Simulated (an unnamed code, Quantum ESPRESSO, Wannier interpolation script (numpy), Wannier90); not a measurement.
**Fe: anisotropy of the anomalous Hall effect**

Aim: see how the Hall vector of Fe follows the direction of the moments.

Method: PBEsol, plane waves, spinors with spin–orbit coupling; Wannier interpolation on the unnamed code's states.

## 1. The structure

The structure is orthorhombic, space group Fmmm (No. 69). The conventional cell has a = 3.400 Å, b = 3.452 Å, c = 3.710 Å, α = 90.00°, β = 90.00°, γ = 90.00°. Fe has 12 Fe at 2.42 to 2.53 Å nearest.

The cell is taken from the Materials Project. This is not the structure that the element takes at ambient conditions.

## 2. The state with spin–orbit coupling, the unnamed code

Anomalous and spin Hall currents need spin–orbit coupling here, so the states are spinors from the start. The run fixes the density and the energy scale for the windows of the Wannier step. With the coupling on, the direction of the moments lowers the symmetry and decides which components may be finite. A path through the zone is solved too, as a test for the model.

Starting order: parallel moments, majority spin along (0.00, 0.00, 1.00).

File input.yaml:

```yaml
crystal:
  lattice:
    - [1.7000753688, -1.7262356591, 0.0]
    - [1.7000753688, 1.7262356591, 0.0]
    - [0.0, 0.0, 3.7097032485]
  atoms:
    - { symbol: Fe, position: [0.5, 0.5, 0.5], spin: 2.8, spin_axis: [0.0, 0.0, 1.0] }
    - { symbol: Fe, position: [0.0, 0.0, 0.0], spin: 2.8, spin_axis: [0.0, 0.0, 1.0] }
kpoints:
  mp_grid: { grid: [9, 9, 6] }
  band_path:
    path:
      - [0.0, 0.0, 0.0]
      - [-0.5, 0.5, 0.0]
      - [-0.2824614287, 0.7175385713, 0.0]
      - [0.2824614287, 0.2824614287, 1.0]
      - [0.0, 0.0, 1.0]
      - [-0.2912211874, 0.2912211874, 1.0]
    npoints: 15
scf:
  occupations: { method: fermi_dirac, width: 0.05 }
  n_extra_bands: 22
  max_iter: 120
hamiltonian:
  xc: pbesol
  pseudopotentials: { kind: nc_fr }
magnetization:
  noncollinear: true
  spin_orbit: true
basis:
  ecutwfc: 980.0
output:
  write_bands: true
  eigenvalues: true
checkpoint:
  write: ck
```

On the command line:

```sh
> dft run input.yaml --threads 2 --pin off --max-ram 6144MiB --backend cpu --events-out ev --progress --plain --runs-dir out
```

Numbers of over 12 decimals in the logs are rounded to 6 here.

Log:

```text
Warning: basis.ecutwfc = 980 eV is below the records' recommended 1224.512381 eV, and the density's cutoff is lower with it unless basis.ecutrho_ratio is high enough to keep the records' density cutoff: compare with a run at a higher cutoff
scf.n_extra_bands = 22 over 32 filled bands (N_el = 32.0): the run solves 54 bands
Engine: dft, aarch64-unknown-linux-gnu
Pseudopotentials: kind: nc_fr
[...]
k-point 0: bands = [... 28 lower, 19.0746, 19.4530, 19.4685, 19.5736, 19.6268, 20.5313, 20.9323, 21.2087, ... 18 higher]
  k-point 1: bands = [... 28 lower, 19.0235, 19.2557, 19.3641, 19.6166, 19.7127, 19.7635, 20.3392, 20.3671, ... 18 higher]
  k-point 2: bands = [... 28 lower, 18.5735, 18.7707, 18.8626, 18.9064, 19.3378, 19.8351, 20.0163, 20.1399, ... 18 higher]
  k-point 99: bands = [... 28 lower, 18.2197, 18.2197, 19.8108, 19.8108, 20.6537, 20.6537, 22.0918, 22.0918, ... 18 higher]
[key lines of the parts left out:]
SCF converged after 14 iterations
Magnetization: |M| = 4.6314 μB,  M = (-0.0000, +0.0000, +4.6314) μB
Free energy (F): -6813.183684 eV
Fermi energy:    19.470360 eV
```

Elapsed: 1.7 min, on 2 threads of Arm Neoverse V1, shared host; peak memory 0.68 GiB; 3.4 min of CPU time.

Read from the output:

```yaml
fermi_energy: 19.47 eV
magnetization: 4.631 μB
```

The run ends ferromagnetic, in the typed pattern.

The cutoff lies under the one recommended for these potentials, to save time; total energies need not be converged at it.

## 3. Overlaps and projections

The dense sums are done on a tight-binding model made from this coarse mesh. The frozen window covers the Fermi energy, where the model has to be best; the outer window reaches high to give the trial orbitals states to project on.

Trial orbitals: Fe 4s, Fe 4p and Fe 3d (36 spinor functions). The windows are counted from the Fermi energy of the run before: outer to 48.0 eV above it, frozen to 3.0 eV.

input.yaml, the sections that differ from step 2:

```yaml
kpoints:
  mp_grid: { grid: [9, 9, 6] }
checkpoint:
  read: ck
  post_process_only: true
output:
  wannier:
    kmesh: [6, 6, 4]
    projections:
      - { species: Fe, l: s, shell: 4 }
      - { species: Fe, l: p, shell: 4 }
      - { species: Fe, l: d, shell: 3 }
    seedname: w
    disentanglement:
      window: [10.41, 67.47]
      frozen_window: [10.41, 22.47]
      conv_tol: 1.0e-07
      mix: 0.5
    minimise: true
    conv_tol: 1.0e-05
    max_iter: 1500
    write_tb: true
    ahc: { kmesh: [18, 18, 12], sigma_tolerance_s_per_cm: 10.0 }
# crystal, scf, hamiltonian, magnetization, basis: as in step 2
```

Log:

```text
[...]
Fe: the file doesn't list 4p, so it is added from the neutral free atom
[...]
Crystal: 2 atoms, lattice volume = 21.774 Å³
Basis set: ecut = 980 eV, 1515 PW (Γ)
Bands: 54, of which v1, the nominal top of the filled ones, is band 32 counted from 1 (31 counted from 0)
Symmetry: 8 space group operations + 8 with time reversal
[...]
k-points: 100 of 486 (time reversal used)
[...]
WARN: <dir> 6712 periodic images of 6712 elements of H(R) lie 4.88e-4 to 1.95e-3 Å beyond their element's nearest image, near the 9.77e-4 Å window within which an element is shared among its images; whether they share it moves the interpolated H(k) by 6.0e-2 eV (Frobenius norm, root mean square over the Brillouin zone); at the model's own mesh points H(k) does not change
[key lines of the parts left out:]
Magnetization: |M| = 4.6314 μB,  M = (-0.0000, -0.0000, +4.6314) μB
Free energy (F): -6813.183684 eV
Fermi energy:    19.470360 eV
```

Run time: 13 min. Hardware: 2 threads; peak memory 1.7 GiB.

Numbers from this step:

| Quantity | Value |
| --- | --- |
| gauge-invariant spread | 21.24 Å² |
| total spread | 27.17 Å² |
| line searches of the spread | 61 |
| subspace iterations | 87 |
| mean miss of frozen states between mesh points | 0.004553 eV |

The run warns that some states missed the solver's threshold; the test on the path below shows whether that reached the model.

## 4. Interpolation on dense meshes

The Berry curvature peaks sharply where spin–orbit coupling splits states near the Fermi energy, so the sum is repeated on finer meshes, and a temperature smooths the occupation step.

A script picks the subspace from the projections, lowers the spread by a short descent, and takes spin and orbital operators from the orthonormalised projections. Pairs of states closer than 0.02 eV are damped in the spin and orbital sums (the key broadening serves the optics alone). Meshes are rounded to multiples of the Wannier mesh, and the results are averaged over the point group, which imposes its zeros and equalities. The tops of the windows are set anew from the energies on the Wannier mesh. The key l_leaves_out drops the listed p shells from the orbital operator. Vectors are given as (σ_yz, σ_zx, σ_xy). The axis is that of the majority spin, which the programs print as a positive magnetization (up less down electrons); the magnetic moment of electrons points against their spin, so papers that count along it give the other sign.

File berry.in:

```
seed = w
model = projections
fermi_energy = 19.47036
temperature = 300
threads = 2
electrons = 16
moments = -0.000 0.000 2.300  0.000 0.000 2.301
meshes = 18 18 12  36 36 24  54 54 36
reduce_mesh = true
outer_window = 10.41 67.07
frozen_window = 10.41 22.47
subspace_iterations = 15
spread_steps = 150
start = atomic
l_leaves_out = 3 4  # p shells of the metals
broadening = 0.1
plane = -0.5 -0.0 -0.5  1 0 0  0 0 1
plane_points = 61
node_window = 0.2
node_mesh = 14
tight_binding_limit = true
bands_file = bands.tsv
path = 0 0 0  -0.5 0.5 0  -0.28246143 0.71753857 0  0.28246143 0.28246143 1  0 0 1  -0.29122119 0.29122119 1
check_window = 1.5
```

On the command line:

```sh
> python berry.py berry.in
```

Log:

```text
Wannier interpolation of Berry-phase quantities

 bands 86, functions 36, k-points 144 (6 6 4), neighbours 8
 states in the outer window: 52 to 69; frozen: 20 to 24
 subspace: Omega_I = 21.4343 A^2 after 15 iterations; least singular value of the projections 6.04e-02; spread descent 19 steps; share on the trial orbitals 0.9907
 total spread 34.9535 A^2
   n      centre (A)                     spread (A^2)
   1    1.7001    0.0000    1.8549     1.3959
   2    1.7001    0.0000    1.8549     1.4285
   3    0.0000    0.0000    0.0000     1.3959
   4    0.0000    0.0000    0.0000     1.4285
   5    1.7001    0.0000    1.8549     1.6123
   6    1.7001    0.0000    1.8549     1.6752
[...]
sums are averaged over 8 operations of the point group (4 with time reversal)
 Fermi level of the model for 16 electrons at 300 K: 19.4647 eV (-6 meV from the typed one)

 bands on the path within 1.5 eV of the Fermi level: miss against the run's own, r.m.s. 14.4 meV, largest 136 meV (1303 levels)
 model ready after 19 s

 anomalous Hall conductivity at the Fermi level (S/cm)
   mesh            T = 0: yz          zx          xy    |  T: yz          zx          xy       seconds   points summed
   18   18   12          0.0         0.0     -1223.7  |         0.0         0.0     -1336.9       6.0      3888
   36   36   24          0.0         0.0     -1363.4  |         0.0         0.0     -1479.5      11.1      7488
   54   54   36          0.0         0.0     -1352.9  |         0.0         0.0     -1468.6      26.8     18000
 mesh 18 18 12: spin Hall z:xy x:yz y:zx    -234.1    1415.3     790.5; orbital    2115.2    1690.7    2512.5; Nernst   0.000   0.000  -5.626
 mesh 36 36 24: spin Hall z:xy x:yz y:zx    -288.9    2023.8     441.8; orbital    2116.3    1667.5    2503.0; Nernst   0.000   0.000  -4.118
 mesh 54 54 36: spin Hall z:xy x:yz y:zx    -258.9    1775.6     534.9; orbital    2152.9    1607.9    2502.7; Nernst   0.000   0.000  -3.314
 without the off-diagonal position elements, mesh 36 36 24, at T:         0.0         0.0     -1474.8
 largest part removed by the averaging on the shifted mesh 18 18 12 (noise of model and mesh): ahc 25, shc 394, ohc 98

 at the Fermi level, T = 300 K: states below 15.995, density of states 2.292 /eV a cell
 anomalous Nernst conductivity yz zx xy (A/(m K)):     0.000     0.000    -3.314
 plasma energies xx yy zz (eV):    6.415    6.488    6.151
 spin moment of the model (muB):    0.000    0.000    4.624
 orbital moment about the atoms (muB):   0.0000   0.0000   0.1243
 spin Hall conductivity ((hbar/e) S/cm); rows current, columns field
   x         0.0        0.0        0.0
             0.0        0.0     1775.6
             0.0     -558.9        0.0
   y         0.0        0.0    -1469.1
             0.0        0.0        0.0
           534.9        0.0        0.0
   z         0.0     -258.9        0.0
           248.0        0.0        0.0
             0.0        0.0        0.0
 orbital (atom-centred) Hall conductivity ((hbar/e) S/cm); rows current, columns field
   x         0.0        0.0        0.0
             0.0        0.0     1607.9
             0.0    -2493.9        0.0
   y         0.0        0.0    -1691.2
             0.0        0.0        0.0
          2502.7        0.0        0.0
   z         0.0     2152.9        0.0
         -2252.5        0.0        0.0
             0.0        0.0        0.0
[...]
curvature map on 61 x 61 points: largest |Omega| x y z (A^2)       49.8       48.6      258.3

 touching points of neighbouring bands within 0.2 eV: 40 found (6 s; the search isn't exhaustive)
    k (fractional)              lower band  E-EF (eV)  Chern number
  -0.3191   0.4894  -0.5000       15      -0.024 line or unresolved
   0.4894  -0.3191  -0.5000       15      -0.024 line or unresolved
  -0.4895   0.3167  -0.5000       15      -0.030 line or unresolved
   0.3167  -0.4895  -0.5000       15      -0.030 line or unresolved
   0.0137  -0.4883  -0.4203       15      -0.137 line or unresolved
  -0.4883   0.0137  -0.4203       15      -0.137 line or unresolved
  -0.4178   0.3772  -0.2768       15       0.051 line or unresolved
   0.3772  -0.4178  -0.2768       15       0.051 line or unresolved
   0.0049  -0.4880   0.4585       15      -0.007 line or unresolved
  -0.4880   0.0049   0.4585       15      -0.007 line or unresolved
  -0.4855  -0.0010  -0.4916       16       0.039 line or unresolved
  -0.0010  -0.4855  -0.4916       16       0.039 line or unresolved
  -0.4287  -0.3469  -0.0545       13      -0.192 line or unresolved
  -0.3469  -0.4287  -0.0545       13      -0.192 line or unresolved
   0.3675   0.2260   0.0000       16       0.022 line or unresolved
   0.2260   0.3675   0.0000       16       0.022 line or unresolved
   0.3692  -0.4919   0.1749       13       0.100 line or unresolved
  -0.4919   0.3692   0.1749       13       0.100 line or unresolved
   0.4758  -0.0136   0.5000       15      -0.009 line or unresolved
  -0.0136   0.4758  -0.5000       15      -0.009 line or unresolved
   0.0871   0.0655  -0.0527       15      -0.028 line or unresolved
  -0.1353  -0.1998   0.0863       16      -0.116 line or unresolved
  -0.1998  -0.1353   0.0863       16      -0.116 line or unresolved
   0.3736  -0.4944  -0.1867       13       0.125 line or unresolved
  -0.4944   0.3736  -0.1867       13       0.125 line or unresolved
  -0.1333  -0.0624   0.0042       17       0.197 line or unresolved
  -0.0624  -0.1333   0.0042       17       0.197 line or unresolved
   0.4238   0.4512  -0.2879       13       0.035 line or unresolved
   0.0768   0.0779   0.1630       17       0.185 line or unresolved
   0.0910  -0.1319   0.1541       16      -0.107 line or unresolved
  -0.1319   0.0910   0.1541       16      -0.107 line or unresolved
   0.0098  -0.0506   0.0828       15       0.014 line or unresolved
  -0.0506   0.0098   0.0828       15       0.014 line or unresolved
   0.4424   0.4388   0.2920       13       0.023 line or unresolved
  -0.2047   0.1504   0.0906       16      -0.043 line or unresolved
   0.1504  -0.2047   0.0906       16      -0.043 line or unresolved
   0.1474   0.0184   0.1509       16      -0.105 line or unresolved
   0.0184   0.1474   0.1509       16      -0.105 line or unresolved
   0.0840  -0.1319   0.0000       16       0.049 line or unresolved
  -0.1319   0.0840   0.0000       16       0.049 line or unresolved

 done after 83 s
```

Wall time 83 s (2 threads); peak memory 0.69 GiB; 2.3 min of CPU time.

The model follows the run's bands within 1.5 eV of the Fermi energy to 14 meV r.m.s. and 136 meV at worst, inside the 50 and 400 meV that were set as limits.

On the meshes from coarse to fine the Hall conductivity along the spin axis at 300 K reads -1337, -1480 and -1469 S/cm. The last step changes it by under 1 %, so at the Fermi energy the sum has settled for this model.

On the meshes from coarse to fine the spin Hall component z:xy at 300 K reads -234, -289 and -259 (hbar/e) S/cm. The last step changes it by about 12 %, so the sum is not converged.

T = 300 K, mesh [54, 54, 36]. Anomalous Hall conductivity, xy against shift of the Fermi energy, zero at the neutral filling:

```
shift of the Fermi energy (eV)  anomalous Hall conductivity, xy (S/cm)
                         -1.50                                    -305
                         -1.35                                     156
                         -1.20                                    10.7
                         -1.05                                    -402
                         -0.95                                    -620
                         -0.80                                    -518
                         -0.65                                   -1059
                         -0.50                                   -1302
                         -0.35                                   -1104
                         -0.20                                   -1187
                         -0.05                                   -1695
                          0.00                                   -1469
                          0.05                                   -1261
                          0.20                                    -961
                          0.35                                    -776
                          0.50                                    -775
                          0.65                                    -551
                          0.80                                    -442
                          0.95                                    -258
                          1.05                                    -227
                          1.20                                    -205
                          1.35                                    -451
                          1.50                                    -596
```

T = 300 K, mesh [54, 54, 36]. Spin Hall conductivity, z:xy against shift of the Fermi energy, zero at the neutral filling:

```
shift of the Fermi energy (eV)  spin Hall conductivity, z:xy ((hbar/e) S/cm)
                         -1.50                                          -246
                         -1.40                                          -376
                         -1.30                                          -468
                         -1.20                                          -276
                         -1.10                                          -131
                         -1.00                                            22
                         -0.90                                          47.2
                         -0.80                                            97
                         -0.65                                           291
                         -0.55                                           274
                         -0.45                                           323
                         -0.35                                           522
                         -0.25                                           403
                         -0.15                                          12.7
                         -0.05                                          -252
                          0.00                                          -259
                          0.05                                          -317
                          0.15                                          -358
                          0.25                                          -250
                          0.35                                          -208
                          0.45                                          -192
                          0.55                                          -163
                          0.65                                          -104
                          0.80                                          -120
                          0.90                                          -111
                          1.00                                         -92.4
                          1.10                                         -69.6
                          1.20                                         -73.7
                          1.30                                         -65.3
                          1.40                                          -130
                          1.50                                          -226
```

## 5. The state with spin–orbit coupling, the unnamed code

The moments are set along another axis, and the chain is run anew.

Starting order: parallel moments, majority spin along (1.00, 0.00, 0.00).

input.yaml, the sections that differ from step 3:

```yaml
crystal:
  lattice:
    - [1.7000753688, -1.7262356591, 0.0]
    - [1.7000753688, 1.7262356591, 0.0]
    - [0.0, 0.0, 3.7097032485]
  atoms:
    - { symbol: Fe, position: [0.5, 0.5, 0.5], spin: 2.8, spin_axis: [1.0, 0.0, 0.0] }
    - { symbol: Fe, position: [0.0, 0.0, 0.0], spin: 2.8, spin_axis: [1.0, 0.0, 0.0] }
kpoints:
  mp_grid: { grid: [9, 9, 6] }
  band_path:
    path:
      - [0.0, 0.0, 0.0]
      - [-0.5, 0.5, 0.0]
      - [-0.2824614287, 0.7175385713, 0.0]
      - [0.2824614287, 0.2824614287, 1.0]
      - [0.0, 0.0, 1.0]
      - [-0.2912211874, 0.2912211874, 1.0]
    npoints: 15
output:
  write_bands: true
  eigenvalues: true
checkpoint:
  write: ck
# scf, hamiltonian, magnetization, basis: as in step 3
```

On the command line:

```sh
> dft run input.yaml --threads 2 --pin off --max-ram 6144MiB --backend cpu --events-out ev --progress --plain --runs-dir out
```

Log:

```text
[...]
Crystal: 2 atoms, lattice volume = 21.774 Å³
Basis set: ecut = 980 eV, 1515 PW (Γ)
Bands: 54, of which v1, the nominal top of the filled ones, is band 32 counted from 1 (31 counted from 0)
Symmetry: 8 space group operations + 8 with time reversal
[...]
k-points: 100 of 486 (time reversal used)
[...]
k-point 0: bands = [... 28 lower, 19.0713, 19.4690, 19.4737, 19.5613, 19.6158, 20.5327, 20.9326, 21.2088, ... 18 higher]
  k-point 1: bands = [... 28 lower, 19.0187, 19.2744, 19.3496, 19.6224, 19.7152, 19.7504, 20.3422, 20.3658, ... 18 higher]
  k-point 2: bands = [... 28 lower, 18.5778, 18.7883, 18.8405, 18.9166, 19.3333, 19.8248, 20.0240, 20.1380, ... 18 higher]
  k-point 99: bands = [... 28 lower, 18.2185, 18.2185, 19.8105, 19.8105, 20.6532, 20.6532, 22.0900, 22.0900, ... 18 higher]
[key lines of the parts left out:]
SCF converged after 15 iterations
Magnetization: |M| = 4.6291 μB,  M = (+4.6291, -0.0000, -0.0000) μB
Free energy (F): -6813.183899 eV
Fermi energy:    19.470291 eV
```

Wall time 100 s (2 threads); peak memory 0.68 GiB.

Read from the output:

```
Fermi energy  : 19.47 eV
magnetization : 4.629 μB
```

The run ends ferromagnetic, in the typed pattern.

(Part 1 of 2 ends here.)

[Logs and program files are shortened in this print: banners, set-up blocks, solver, clock and traceback lines can be left out without a mark of their own.]

[Logs are printed without paths, hosts, clocks, repeated set-up lines and the standing remarks that a program may print on its own settings, such as how far it seeks lower states.]

[Hosts, paths, dates, database ids (printed as entryN), source tags and the programs' standing remarks are cut or masked in the printed files.]

[Where a cell is said to come from a database of computed structures, the database is the Materials Project.]

[Lattice constants of own cells that a recipe calls measured were typed without a cited source.]

[This study's Quantum ESPRESSO runs used version 7.5.]
